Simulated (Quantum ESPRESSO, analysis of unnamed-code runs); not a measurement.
# Vibrations at H_P in AlP (F-43m) from displaced atoms (Quantum ESPRESSO), part 2 of 2

Aim: the highest vibrational modes at H_P in AlP (F-43m), charge +1, from forces under small displacements. Model: a cell of 54 host atoms with 1 P taken out and 1 H put in.

Quantum ESPRESSO 7.5; Quantum ESPRESSO plane-wave DFT, PBE, PseudoDojo 0.4.1 SR PBE standard potentials; relaxation and finite-displacement force constants of a defect supercell.

So far: Starting point; Relaxation.

**2. Relaxation (continued)**

Level of this step: Quantum ESPRESSO plane-wave DFT, PBE, PseudoDojo 0.4.1 SR PBE standard potentials; relaxation of all atoms of a defect supercell at fixed charge in a uniform background (Quantum ESPRESSO).

Step by step (22 of 39):

| step | energy less that of the first step (eV) |
| --- | --- |
| 0 | 0.0000 |
| 2 | -0.2416 |
| 4 | -0.3043 |
| 5 | -0.3163 |
| 7 | -0.3456 |
| 9 | -0.3651 |
| 11 | -0.3990 |
| 13 | -0.4627 |
| 14 | -0.5034 |
| 16 | -0.7240 |
| 18 | -0.9552 |
| 20 | -1.0978 |
| 22 | -1.1630 |
| 24 | -1.2150 |
| 25 | -1.2321 |
| 27 | -1.2532 |
| 29 | -1.2600 |
| 31 | -1.2648 |
| 33 | -1.2699 |
| 34 | -1.2717 |
| 36 | -1.2731 |
| 38 | -1.2736 |

The atoms that moved most (Å):

| atom | dx | dy | dz | length |
| --- | --- | --- | --- | --- |
| H28 | -0.002 | -0.004 | 1.181 | 1.181 |
| Al29 | 0.066 | 0.086 | -0.179 | 0.209 |
| Al27 | -0.070 | -0.092 | -0.171 | 0.207 |
| Al33 | -0.066 | 0.076 | 0.156 | 0.185 |
| P40 | 0.100 | -0.107 | 0.024 | 0.149 |
| Al45 | 0.072 | -0.058 | 0.111 | 0.145 |
| P16 | -0.075 | 0.081 | 0.026 | 0.113 |
| P10 | 0.029 | -0.011 | -0.070 | 0.077 |

First to last step the energy falls by 1.274 eV; the largest move, 1.18 Å, is that of H28.

**3. Displaced atoms**

Forces at +u and −u give one row of force constants by a central difference; the threshold is tighter, since small differences of forces are read.

7 atoms, the light atom and those nearest to it (H28, P32, Al33, P34, P44, Al45 and P46) are moved by ±0.015 Å along x, y and z, one at a time: 42 runs. The first:

Contents of pw.in:

```
&CONTROL
  calculation = 'scf'
  prefix = 'pwscf'
  outdir = './tmp'
  pseudo_dir = './pseudo'
  tprnfor = .true.
  disk_io = 'low'
/
&SYSTEM
  ibrav = 0
  nat = 54
  ntyp = 3
  ecutwfc = 72
  nbnd = 114
  occupations = 'smearing'
  smearing = 'fd'
  degauss = 0.00073499
  nspin = 2
  starting_magnetization(1) = 0.1667
  starting_magnetization(2) = 0.1
  starting_magnetization(3) = 0.5
  tot_magnetization = 1
  tot_charge = 1
  nosym = .true.
/
&ELECTRONS
  conv_thr = 1d-09
  electron_maxstep = 100
  mixing_beta = 0.3
  startingpot = 'file'
  startingwfc = 'file'
/
ATOMIC_SPECIES
Al    26.9815 Al.upf
P     30.9738 P.upf
H      1.0080 H.upf
CELL_PARAMETERS angstrom
   0.0000000000    8.2599258732    8.2599258732
   8.2599258732    0.0000000000    8.2599258732
   8.2599258732    8.2599258732    0.0000000000
ATOMIC_POSITIONS crystal
Al    -0.0023079882   -0.0030506025    0.0025851727
P      0.0808382041    0.0802081005    0.0859705307
[... 13 atom lines left out ...]
P      0.0966384443    0.7400460401    0.4147095837
[... 10 atom lines left out ...]
Al     0.3228616114    0.3222901715    0.3354574948
H      0.4876308048    0.4885135360    0.3458767302
Al     0.3228289880    0.3221450510    0.6855108014
[... 3 atom lines left out ...]
Al     0.3513197533    0.6644498124    0.3251826529
[... 11 atom lines left out ...]
Al     0.6651001327    0.3505835421    0.3250799933
[... 8 atom lines left out ...]
P      0.7528431155    0.7521116562    0.7437812506
K_POINTS gamma
```

The run is started by

```sh
$ OMP_NUM_THREADS=1 mpirun -n 4 pw.x -in pw.in > pw.out
```

The log of the run:

```text
[shortened: banners, details of potentials and solvers, and blank lines are left out]
[banner, memory and clock lines left out]
     gamma-point specific algorithms are used
     bravais-lattice index     =            0
     lattice parameter (alat)  =      22.0745  a.u.
     unit-cell volume          =    7605.9777 (a.u.)^3
     number of atoms/cell      =           54
     number of atomic types    =            3
     number of electrons       =       211.00 (up: 106.00, down: 105.00)
     number of Kohn-Sham states=          114
     kinetic-energy cutoff     =      72.0000  Ry
     charge density cutoff     =     288.0000  Ry
     scf convergence threshold =      1.0E-09
     mixing beta               =       0.3000
     number of iterations used =            8  plain     mixing
     Exchange-correlation= PBE
                           (   1   4   3   4   0   0   0)
     crystal axes: (cart. coord. in units of alat)
               a(1) = (   0.000000   0.707107   0.707107 )
[...]
total energy              =    -488.39977760 Ry
     estimated scf accuracy    <       0.00066598 Ry
     total magnetization       =     1.00 Bohr mag/cell
[...]
iteration # 11     ecut=    72.00 Ry     beta= 0.30
[...]
k = 0.0000 0.0000 0.0000 ( 39172 PWs)   bands (ev):
    -6.6045  -5.6298  -5.6217  -5.5972  -5.5818  -5.5598  -5.5590  -5.5379
[...]
k = 0.0000 0.0000 0.0000 ( 39172 PWs)   bands (ev):
    -6.5947  -5.6112  -5.6080  -5.5848  -5.5742  -5.5529  -5.5519  -5.5374
[...]
the spin up/dw Fermi energies are     6.5336    5.6510 ev
!    total energy              =    -488.39980123 Ry
     estimated scf accuracy    <          2.1E-10 Ry
[...]
total magnetization       =     1.00 Bohr mag/cell
     absolute magnetization    =     1.15 Bohr mag/cell
     convergence has been achieved in  11 iterations
     Forces acting on atoms (cartesian axes, Ry/au):
     atom    1 type  1   force =     0.00016842   -0.00013006    0.00023310
[...]
Total force =     0.002505     Total SCF correction =     0.000027
```

Force on H28 when it is itself moved (eV/Å):

| move | Fx | Fy | Fz |
| --- | --- | --- | --- |
| −x | 0.0358 | -0.0131 | 0.0019 |
| +x | -0.0302 | 0.0071 | 0.0022 |
| −y | -0.0073 | 0.0301 | 0.0022 |
| +y | 0.0129 | -0.0361 | 0.0019 |
| −z | 0.0027 | -0.0029 | 0.0256 |
| +z | 0.0029 | -0.0031 | -0.0202 |

**4. The modes**

The force constants among the moved atoms are symmetrised, corrected on the diagonal by the sum over all atoms, weighted by the masses and diagonalised.

Frequencies (cm⁻¹): 146, 180, 190, 196, 237, 285, 296, 299, 307, 308, 318, 323, 328, 334, 372, 378, 429, 430, 648, 649, 889.

The highest, neighbours within 1.3 cm⁻¹ together:

| mode (cm⁻¹) | modes | mostly on | share |
| --- | --- | --- | --- |
| 889 | 1 | H28 | 0.98 |
| 648 | 2 | H28 | 0.98 |
| 430 | 2 | 2 Al atoms | 0.58 |
| 378 | 1 | 4 P atoms | 0.58 |
| 372 | 1 | 4 P atoms | 0.57 |
| 334 | 1 | 4 P atoms | 0.82 |
| 328 | 1 | 4 P atoms | 0.96 |
| 323 | 1 | 4 P atoms | 0.98 |

With one mass changed (modes that lie mostly on that atom and can be followed):

| atom | new mass (u) | mode (cm⁻¹) | with the new mass (cm⁻¹) | old over new |
| --- | --- | --- | --- | --- |
| H28 | 2.014 | 889 | 636 | 1.399 |
| H28 | 2.014 | 649 | 468 | 1.387 |
| H28 | 2.014 | 648 | 464 | 1.397 |

**5. Results**

```json
{
 "atoms displaced": "7",
 "highest modes": "889, 648 (2 modes), 430 (2 modes), 378 cm⁻¹",
 "highest mode lies on": "H28, share 0.98"
}
```

**Reading.** The highest mode lies at 889 cm⁻¹, with a share of 0.98 on H28. In the relaxed cell the nearest neighbours of H28 are Al45 at 1.86 Å, Al33 at 1.86 Å and P46 at 3.19 Å. A mass of 2.01 u on H28 moves the 889 cm⁻¹ mode to 636 cm⁻¹, a ratio of 1.399 against 1.414 for the atom alone on a fixed wall. The host's spectrum isn't part of this session; modes inside it are discrete here only because the other atoms are held. Limits: harmonic modes at zero temperature, one cell at the zone centre, and PBE's own bond lengths, which move frequencies by a few per cent; hydrogen in a bridge or a short hydrogen bond is strongly anharmonic, and modes on the outer displaced atoms depend on the cut.

[Logs are printed without paths, hosts, clocks, repeated set-up lines and the standing remarks that a program may print on its own settings, such as how far it seeks lower states.]

[Hosts, paths, dates, database ids (printed as entryN), source tags and the programs' standing remarks are cut or masked in the printed files.]
